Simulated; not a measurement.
# Is Pa (I4/mmm) stable when the ions move?

Wanted: self-consistent phonon frequencies, thermal pressure and a stability verdict for Pa.

Method: DFT PBE, scalar-relativistic, plane waves, norm-conserving pseudopotentials (unnamed code's own file for Pa).

### 1. Starting point

Symmetry: I4/mmm, No. 139, tetragonal system. The conventional cell has a = 3.925 Å, b = 3.925 Å, c = 3.238 Å, α = 90.00°, β = 90.00°, γ = 90.00°. Pa has 10 Pa at 3.21 to 3.24 Å nearest.

Coordinates:

```cif
data_structure
_symmetry_space_group_name_H-M 'I4/mmm'
_symmetry_Int_Tables_number 139
_cell_length_a 3.9250
_cell_length_b 3.9250
_cell_length_c 3.2380
_cell_angle_alpha 90.000
_cell_angle_beta 90.000
_cell_angle_gamma 90.000
_cell_volume 49.88
loop_
_atom_site_label
_atom_site_type_symbol
_atom_site_symmetry_multiplicity
_atom_site_Wyckoff_symbol
_atom_site_fract_x
_atom_site_fract_y
_atom_site_fract_z
_atom_site_occupancy
Pa1 Pa 2 a 0.00000 0.00000 0.00000 1
```

### 2. Probe on a coarse mesh

Before spending time, one coarse run tells the gap and the pressure of the starting cell.

input.yaml

```yaml
crystal:
  lattice:
    - [-1.9625, 1.9625, 1.619]
    - [1.9625, -1.9625, 1.619]
    - [1.9625, 1.9625, -1.619]
  atoms:
    - { symbol: Pa, position: [0.0, 0.0, 0.0] }
kpoints:
  mp_grid: { grid: [8, 8, 8] }
hamiltonian:
  xc: pbe
  pseudopotentials: { kind: nc, accuracy: standard }
scf:
  occupations: { method: gaussian, width: 0.1 }
  lower_state_search: "off"
output:
  forces: true
  stress: true
  eigenvalues: true
```

Command:

```console
$ dft run input.yaml --threads 18 --pin off --max-ram 92160MiB --backend cuda --events-out ev --progress --plain --runs-dir out --max-vram 78GiB
```

Numbers of over 12 decimals in the logs are rounded to 6 here.

Log:

```text
band count auto-derived: 21 (N_el = 23.0; filled up to band 12; 16 by the electrons, moments and atoms)
Engine: dft, aarch64-unknown-linux-gnu
Pseudopotentials: kind: nc
Pseudopotential: Pa, nc, valence charge 23, recommended cutoff 1120 eV (normal), Pa.nc.paw
Functional definition: PBE
  parameter kappa = 0.804
  parameter beta = 0.066725
  exchange = pbe_x(kappa = kappa, mu = beta*pi^2/3)
  correlation = pbe_c(beta = beta)
device memory: the entry about to start is reckoned to put 2.2 GiB on a device that reports 150.9 GiB free (of which the cap on the GPU budget leaves the run 78.0 GiB)
GPU FFT provider: cuFFT
GPU libraries: cuBLAS 13.8.1, cuFFT 12.4.0, cuSOLVER 12.3.2
GPU matrix products: emulated (plane waves: as basis.precision tells), large ones in fixed point in workspaces of 1.00 GiB
Crystal: 1 atoms, lattice volume = 24.942 Å³
Basis set: ecut = 1120 eV, 2153 PW (Γ), exchange–correlation on 72×72×72 points (8 copies of the dense FFT grid, shifted against one another)
Bands: 21, of which v1, the nominal top of the filled ones, is band 12 counted from 1 (11 counted from 0)
Symmetry: 16 space group operations
Space group: I4/mmm (ITA 139), of the structure as read, at distance tolerance 2.9e-5 Å
k-points: 59 of 512
Non-local potential: Pa, projectors of the file, l = 0: 2, l = 1: 2, l = 2: 2, l = 3: 2
Initial density: superposition of atomic densities (chi_scale 0.1, normalization cell)
Initial wavefunctions: pseudopotential atomic-orbital guess
GPU buffer pool allocated for 46656 grid points (all kernels)
GPU transforms: local potential and band sums: pruned to the plane-wave sphere, on 36×36×36
Functional: x = pbe(κ = 0.804, μ = 0.219515), c = pbe(β = 0.066725)
SCF iter   1: F=—  HF=-5262.544504 eV  |F-HF|=—  |Δ(HF+E_count)|=         —  Δρ=1.44e-1  dr2=5.90e0  ethr=3.10e-3  ⟨swp⟩=6.4  Hψ=6829  notcnv=0
preconditioner: auto → Kerker (q_TF=auto, 2.692 Å⁻¹)  [metal: Δε(μ)=0.069 eV  Ē_g=14.336 eV  σ=0.100 eV  W_gap=0.37  n_scr=12 (ndim 8)  ℏωp=24.7 eV  f_vac=0.000  D(μ)=1.67/eV (n_scr^D=16)]
SCF iter   2: F=—  HF=-5260.753636 eV  |F-HF|=—  |Δ(HF+E_count)|=    1.79e0  Δρ=6.32e-2  dr2=1.24e0  ethr=3.10e-3  ⟨swp⟩=3.3  Hψ=3054  notcnv=0  defer=89
SCF iter   3: F=—  HF=-5260.377153 eV  |F-HF|=—  |Δ(HF+E_count)|=   3.76e-1  Δρ=1.97e-2  dr2=4.91e-2  ethr=3.10e-3  ⟨swp⟩=3.8  Hψ=3437  notcnv=0  defer=89
SCF iter   4: F=—  HF=-5260.376443 eV  |F-HF|=—  |Δ(HF+E_count)|=   7.10e-4  Δρ=1.36e-2  dr2=4.81e-2  ethr=2.13e-4  ⟨swp⟩=3.1  Hψ=2974  notcnv=0  defer=89
SCF iter   5: F=—  HF=-5260.367237 eV  |F-HF|=—  |Δ(HF+E_count)|=   9.21e-3  Δρ=8.29e-3  dr2=1.76e-2  ethr=2.09e-4  ⟨swp⟩=1.0  Hψ=1451  notcnv=0  defer=89
SCF iter   6: F=—  HF=-5260.362406 eV  |F-HF|=—  |Δ(HF+E_count)|=   4.83e-3  Δρ=1.44e-3  dr2=5.65e-4  ethr=7.67e-5  ⟨swp⟩=2.5  Hψ=1496  notcnv=0  defer=89
SCF iter   7: F=—  HF=-5260.362362 eV  |F-HF|=—  |Δ(HF+E_count)|=   4.38e-5  Δρ=1.81e-4  dr2=7.42e-6  ethr=2.46e-6  ⟨swp⟩=2.7  Hψ=1835  notcnv=0  defer=89
SCF iter   8: F=—  HF=-5260.362498 eV  |F-HF|=—  |Δ(HF+E_count)|=   1.36e-4  Δρ=1.33e-5  dr2=2.25e-8  ethr=4.35e-10  ⟨swp⟩=13.3  Hψ=10251  notcnv=0
SCF iter   9: F=-5260.362498 eV  HF=-5260.362498 eV  |F-HF|=5.78e-9  |Δ(HF+E_count)|=  4.17e-10  Δρ=6.41e-6  dr2=7.23e-9  ethr=9.77e-11  ⟨swp⟩=3.0  Hψ=4701  notcnv=0
SCF 1 converged in 9 iterations: F = -5260.362498 eV  dr2 = 7.23e-9
SCF converged after 9 iterations
Free energy (F): -5260.362498 eV
Harris-Foulkes:  -5260.362498 eV  (|F-HF|=5.78e-9)
Internal energy: -5260.344415 eV  (E = F + TS)
E sigma→0 (E₀):  -5260.353457 eV
Entropy (-TS):   -0.018084 eV (-18.084 meV/atom)
Fermi energy:    24.386199 eV
--- Per-component energies (eV) ---
  E_band       = -534.298530
  E_kinetic    = 1875.199842
  E_local      = -3402.024648  (includes V_loc(G=0)·N_el)
  E_nonlocal   = -368.931466
  E_hartree    = 961.939346
  E_xc         = -566.866952
  E_vxc        = -562.425107  (∫ρ·V_xc dr)
  E_ewald      = -3759.660537
  E_smearing   = -0.018084  (= −TS)
  E_closure    = -0.000000  (closes the sum)
  Σ components = -5260.362498   (vs F -5260.362498, Δ=0.00e0)
--- Forces (eV/Å), atoms counted from 1 ---
  atom   1  Pa     0.00000000     0.00000000     0.00000000
  max |Σ_I F_I| component: 1.42e-25 eV/Å
--- Stress (GPa, compression-positive) ---
       -1.268286       0.000000       0.000000
        0.000000      -1.268286      -0.000000
       -0.000000      -0.000000      -0.808546
  P = ⅓ Tr σ = -1.1150 GPa (-11.150 kbar)
--- Band table (eV; the first three rows and the last of 59) ---
  k-point 0: bands = [... 8 lower, 8.3019, 19.7052, 24.0170, 24.0170, 24.2139, 24.9593, 26.2563, 26.2563, ... 5 higher]
  k-point 1: bands = [... 8 lower, 8.1714, 20.5077, 23.6944, 23.9937, 24.7664, 25.0079, 26.2398, 26.2969, ... 5 higher]
  k-point 2: bands = [... 8 lower, 7.9675, 21.3925, 23.9445, 24.1080, 25.1503, 25.2880, 25.8266, 26.2846, ... 5 higher]
  k-point 58: bands = [... 8 lower, 6.5873, 20.3294, 21.0103, 24.8822, 25.5007, 25.5007, 25.7725, 26.6667, ... 5 higher]
```

The job ended after 1.9 s (1 × NVIDIA GB200 with 18 threads of Arm Neoverse V2, shared host; peak memory 0.93 GiB; 2.9 s of CPU time).

Numbers from this step:

```yaml
pressure: -1.115 GPa
volume_per_atom: 24.94 Å³/atom
gap_on_the_k_mesh: 0 eV
```

The start is under -1.1 GPa at this level and looks like a metal on this mesh.

### 3. Relaxing at the given volume, occupations Gaussian, smearing width 0.1 eV

The volume is kept at the value of the database entry, while shape and atoms relax.

Edit input.yaml of step 2 so:

```diff
@@ -8,3 +8,3 @@
 kpoints:
-  mp_grid: { grid: [8, 8, 8] }
+  mp_grid: { grid: [16, 16, 16] }
 hamiltonian:
@@ -19 +19,6 @@
   eigenvalues: true
+relax:
+  adjacent_minimum: "off"
+  f_tol: 0.005
+  max_steps: 80
+  cell: { stress_tol: 0.05, fix: [volume] }
```

Log:

```text
[...]
Crystal: 1 atoms, lattice volume = 24.942 Å³
Basis set: ecut = 1120 eV, 2153 PW (Γ), exchange–correlation on 72×72×72 points (8 copies of the dense FFT grid, shifted against one another)
Bands: 21, of which v1, the nominal top of the filled ones, is band 12 counted from 1 (11 counted from 0)
Symmetry: 16 space group operations
[...]
k-points: 349 of 4096
[...]
SCF iter   1: F=—  HF=-5262.608904 eV  |F-HF|=—  |Δ(HF+E_count)|=         —  Δρ=1.44e-1  dr2=5.90e0  ethr=3.10e-3  ⟨swp⟩=6.7  Hψ=40365  notcnv=0
[...]
SCF iter   2: F=—  HF=-5260.811641 eV  |F-HF|=—  |Δ(HF+E_count)|=    1.80e0  Δρ=6.43e-2  dr2=1.27e0  ethr=3.10e-3  ⟨swp⟩=3.3  Hψ=17975  notcnv=0  defer=567
[...]
SCF iter   9: F=-5260.406163 eV  HF=-5260.406163 eV  |F-HF|=1.83e-9  |Δ(HF+E_count)|=   5.19e-8  Δρ=3.05e-6  dr2=2.40e-9  ethr=4.35e-10  ⟨swp⟩=13.7  Hψ=47231  notcnv=0
SCF 1 converged in 9 iterations: F = -5260.406163 eV  dr2 = 2.40e-9
relax step   1: F+E_penalty+E_count = -5260.40616326 eV  Δ(F+E_penalty+E_count) = +0.000e0 eV  max|allowed force component| = 0.000e0 eV/Å  Δτ_max = 0.0000 Å  P = -0.848 GPa  Ω = 24.942 Å³  fix = [volume]  reactions: volume -0.848 GPa  (9 SCF iters, dr2 threshold 1.00e-7 eV, accepted)
[...]
Basis set: ecut = 1120 eV, 2121 PW (Γ), exchange–correlation on 72×72×72 points (8 copies of the dense FFT grid, shifted against one another)
[...]
iter 1 solved again at ethr=5.11e-6 eV; its pass at ethr=3.10e-3 eV (dr2=1.17e-3 eV) is discarded
[...]
SCF iter   2: F=—  HF=-5260.407204 eV  |F-HF|=—  |Δ(HF+E_count)|=   3.07e-6  Δρ=2.02e-3  dr2=4.14e-4  ethr=4.45e-6  ⟨swp⟩=1.0  Hψ=7329  notcnv=0
[...]
SCF iter   5: F=-5260.407438 eV  HF=-5260.407438 eV  |F-HF|=4.45e-9  |Δ(HF+E_count)|=   5.52e-8  Δρ=1.62e-5  dr2=2.52e-8  ethr=4.35e-10  ⟨swp⟩=9.1  Hψ=45649  notcnv=0
SCF 2 converged in 5 iterations: F = -5260.407438 eV  dr2 = 2.52e-8
relax step   2: F+E_penalty+E_count = -5260.40743806 eV  Δ(F+E_penalty+E_count) = -1.275e-3 eV  max|allowed force component| = 0.000e0 eV/Å  Δτ_max = 0.0000 Å  P = -0.781 GPa  Ω = 24.942 Å³  energy of the carried Pulay correction = +2.038e-6 eV  fix = [volume]  reactions: volume -0.781 GPa  (5 SCF iters, dr2 threshold 1.00e-7 eV, accepted)
[...]
SCF iter   4: F=-5260.408505 eV  HF=-5260.408505 eV  |F-HF|=6.98e-9  |Δ(HF+E_count)|=   4.69e-7  Δρ=1.97e-5  dr2=4.40e-8  ethr=4.35e-10  ⟨swp⟩=7.9  Hψ=51426  notcnv=0
SCF 3 converged in 4 iterations: F = -5260.408505 eV  dr2 = 4.40e-8
relax step   3: F+E_penalty+E_count = -5260.40850502 eV  Δ(F+E_penalty+E_count) = -1.067e-3 eV  max|allowed force component| = 0.000e0 eV/Å  Δτ_max = 0.0000 Å  P = -0.836 GPa  Ω = 24.942 Å³  energy of the carried Pulay correction = +1.185e-6 eV  fix = [volume]  reactions: volume -0.836 GPa  (4 SCF iters, dr2 threshold 1.00e-7 eV, accepted)
[...]
relax step   4: F+E_penalty+E_count = -5260.40850927 eV  Δ(F+E_penalty+E_count) = -4.257e-6 eV  max|allowed force component| = 0.000e0 eV/Å  Δτ_max = 0.0000 Å  P = -0.833 GPa  Ω = 24.942 Å³  energy of the carried Pulay correction = +1.233e-6 eV  fix = [volume]  reactions: volume -0.833 GPa  (3 SCF iters, dr2 threshold 1.48e-8 eV, accepted)
[...]
SCF iter   1: F=—  HF=-5260.408253 eV  |F-HF|=—  |Δ(HF+E_count)|=         —  Δρ=6.91e-6  dr2=4.78e-9  ethr=1.08e-7  ⟨swp⟩=5.0  Hψ=67285  notcnv=0
eigensolver tolerance schedule: the retry pair's looser diagonalisation over-reported the residual by 5204.45 of it (diagonalisation noise at 0.22 of the residual, at the tolerance the schedule requests for it); recorded, not acted on — ethr = c·dr2/N_el stays at c = 1.0e-1
SCF iter   2: F=—  HF=-5260.408514 eV  |F-HF|=—  |Δ(HF+E_count)|=   2.61e-4  Δρ=4.19e-6  dr2=3.35e-9  ethr=2.08e-11  ⟨swp⟩=3.9  Hψ=17195  notcnv=0
[...]
SCF iter   5: F=-5260.408514 eV  HF=-5260.408514 eV  |F-HF|=0.00e0  |Δ(HF+E_count)|=  4.18e-11  Δρ=2.55e-7  dr2=4.96e-12  ethr=1.00e-12  ⟨swp⟩=9.2  Hψ=46201  notcnv=0
SCF 5 converged in 5 iterations: F = -5260.408514 eV  dr2 = 4.96e-12
relax step   5: F+E_penalty+E_count = -5260.40851385 eV  Δ(F+E_penalty+E_count) = -4.578e-6 eV  max|allowed force component| = 0.000e0 eV/Å  Δτ_max = 0.0000 Å  P = -0.833 GPa  Ω = 24.942 Å³  fix = [volume]  reactions: volume -0.833 GPa  stress off target by 8.35e-3 GPa on what of the cell is left free  SCF on the basis re-selected at this cell (its energy is not comparable with the rows above)  (5 SCF iters)
basis re-selected at this cell: Δ(F+E_penalty+E_count) = -4.578e-6 eV, ΔP = +0.001 GPa vs the last step (what re-selecting the basis moved, of the pressure what is left beyond the Pulay correction that the steps carried, after the strain that the cell walked since its last selection, with what the two solves' SCF thresholds leave and, on support functions, any second-order correction that the steps lacked; it is no measure of the basis error at this ecutwfc). This SCF's stress stands 8.35e-3 GPa from its target on what of the cell is left free (relax.cell.stress_tol is 5.00e-2 GPa) and its largest allowed force component is 0.00e0 eV/Å (relax.f_tol is 5.00e-3 eV/Å): [rest of the remark cut]
SCF converged after 5 iterations
Free energy (F): -5260.408514 eV
[...]
Internal energy: -5260.396402 eV  (E = F + TS)
E sigma→0 (E₀):  -5260.402458 eV
Entropy (-TS):   -0.012111 eV (-12.111 meV/atom)
Fermi energy:    24.349704 eV
[...]
--- Stress (GPa, compression-positive) ---
       -0.828585       0.000000       0.000000
        0.000000      -0.828585      -0.000000
        0.000000       0.000000      -0.841105
  P = ⅓ Tr σ = -0.8328 GPa (-8.328 kbar)
--- Band table (eV; the first three rows and the last of 349) ---
  k-point 0: bands = [... 8 lower, 8.3379, 19.7100, 23.9851, 23.9851, 24.0789, 25.0055, 26.1907, 26.1907, ... 5 higher]
  k-point 1: bands = [... 8 lower, 8.3052, 19.9382, 23.7897, 23.9785, 24.3334, 25.0203, 26.1799, 26.1867, ... 5 higher]
  k-point 2: bands = [... 8 lower, 8.2133, 20.5001, 23.6706, 23.9600, 24.6553, 25.0644, 26.1819, 26.2099, ... 5 higher]
  k-point 348: bands = [... 8 lower, 6.6963, 20.3168, 21.0549, 24.9002, 25.4658, 25.4658, 25.7980, 26.5956, ... 5 higher]
--- Relaxed structure (4 steps of the walk, 4 accepted, 1 SCFs on fresh bases) ---
  F+E_penalty+E_count = -5260.40851385 eV   max|allowed force component| = 0.000e0 eV/Å   (the final SCF, on the basis selected at the relaxed cell)
  cell:  # Å, volume = 24.9417 Å³
    - [-1.973485, 1.973485, 1.601026]
    - [1.973485, -1.973485, 1.601026]
    - [1.973485, 1.973485, -1.601026]
  atoms:
    - { symbol: Pa, position: [0.0, 0.0, 0.0] }
```

It took 24 s on 1 × NVIDIA GB200 with 18 threads; peak memory 1 GiB.

Relaxation path:

```tsv
step	energy less that of the first step (eV)	largest force component (eV/Å)	pressure (GPa)	volume (Å³)
1	0.0000	0.0000	-0.85	24.94
2	-0.0013	0.0000	-0.78	24.94
3	-0.0023	0.0000	-0.84	24.94
4	-0.0023	0.0000	-0.83	24.94
5*	-0.0024	0.0000	-0.83	24.94
```

Relaxation steps marked * repeat the geometry before them on a plane-wave basis chosen anew for their cell, so energy and pressure can jump there.

```tsv
conventional cell, symmetrised	before	after	change
a (Å)	3.925	3.947	+0.6 %
b (Å)	3.925	3.947	+0.6 %
c (Å)	3.238	3.202	-1.1 %
volume (Å³/atom)	24.94	24.94	+0.0 %
```

Final coordinates:

```xyz
1
Lattice="-1.9735 1.9735 1.6010 1.9735 -1.9735 1.6010 1.9735 1.9735 -1.6010" Properties=species:S:1:pos:R:3 pbc="T T T"
Pa    0.0000    0.0000    0.0000
```

This step gave:

* pressure: -0.8328 GPa

The static pressure at this volume is -0.83 GPa, so this functional's own equilibrium cell is smaller.

### 4. Relaxing at the given volume, occupations Methfessel-Paxton, smearing width 0.2 eV

The volume is kept at the value of the database entry, while shape and atoms relax.

input.yaml, the sections that differ from step 3:

```yaml
crystal:
  lattice:
    - [-1.9734852019, 1.9734852019, 1.6010261712]
    - [1.9734852019, -1.9734852019, 1.6010261712]
    - [1.9734852019, 1.9734852019, -1.6010261712]
  atoms:
    - { symbol: Pa, position: [0.0, 0.0, 0.0] }
scf:
  occupations: { method: methfessel_paxton, width: 0.2 }
  lower_state_search: "off"
relax:
  adjacent_minimum: "off"
  f_tol: 0.001
  max_steps: 60
  cell: { stress_tol: 0.01, fix: [volume] }
# kpoints, hamiltonian, output: as in step 3
```

Log:

```text
[...]
Crystal: 1 atoms, lattice volume = 24.942 Å³
Basis set: ecut = 1120 eV, 2145 PW (Γ), exchange–correlation on 72×72×72 points (8 copies of the dense FFT grid, shifted against one another)
Bands: 21, of which v1, the nominal top of the filled ones, is band 12 counted from 1 (11 counted from 0)
Symmetry: 16 space group operations
[...]
k-point 348: bands = [... 8 lower, 6.6925, 20.3170, 21.0541, 24.8969, 25.4634, 25.4634, 25.7952, 26.5934, ... 5 higher]
--- Relaxed structure (3 steps of the walk, 3 accepted, 1 SCFs on fresh bases) ---
[...]
cell:  # Å, volume = 24.9417 Å³
    - [-1.973274, 1.973274, 1.601369]
    - [1.973274, -1.973274, 1.601369]
    - [1.973274, 1.973274, -1.601369]
  atoms:
    - { symbol: Pa, position: [0.0, 0.0, 0.0] }
[key lines of the parts left out:]
SCF converged after 5 iterations
Free energy (F): -5260.402223 eV
Fermi energy:    24.349253 eV
P = ⅓ Tr σ = -0.8459 GPa (-8.459 kbar)
```

Run time: 5.2 s. Hardware: 1 × NVIDIA GB200 with 18 threads; peak memory 1 GiB.

Little changed from the start: no atom moved by 0.005 Å and no cell edge by 0.1 %.

This step gave:

```
pressure : -0.8459 GPa
```

The static pressure at this volume is -0.85 GPa, so this functional's own equilibrium cell is smaller.

[end of part 1 of 2]

[Logs are printed without paths, hosts, clocks, repeated set-up lines and the standing remarks that a program may print on its own settings, such as how far it seeks lower states.]

[Hosts, paths, dates, database ids (printed as entryN), source tags and the programs' standing remarks are cut or masked in the printed files.]

[A step with changed settings may run another functional than the one named; its input shows which.]

[Pressures of single members of a volume series are the stress at the run's cutoff; with an incomplete basis they can lie off −dE/dV of the same runs, and they are not shown converged.]
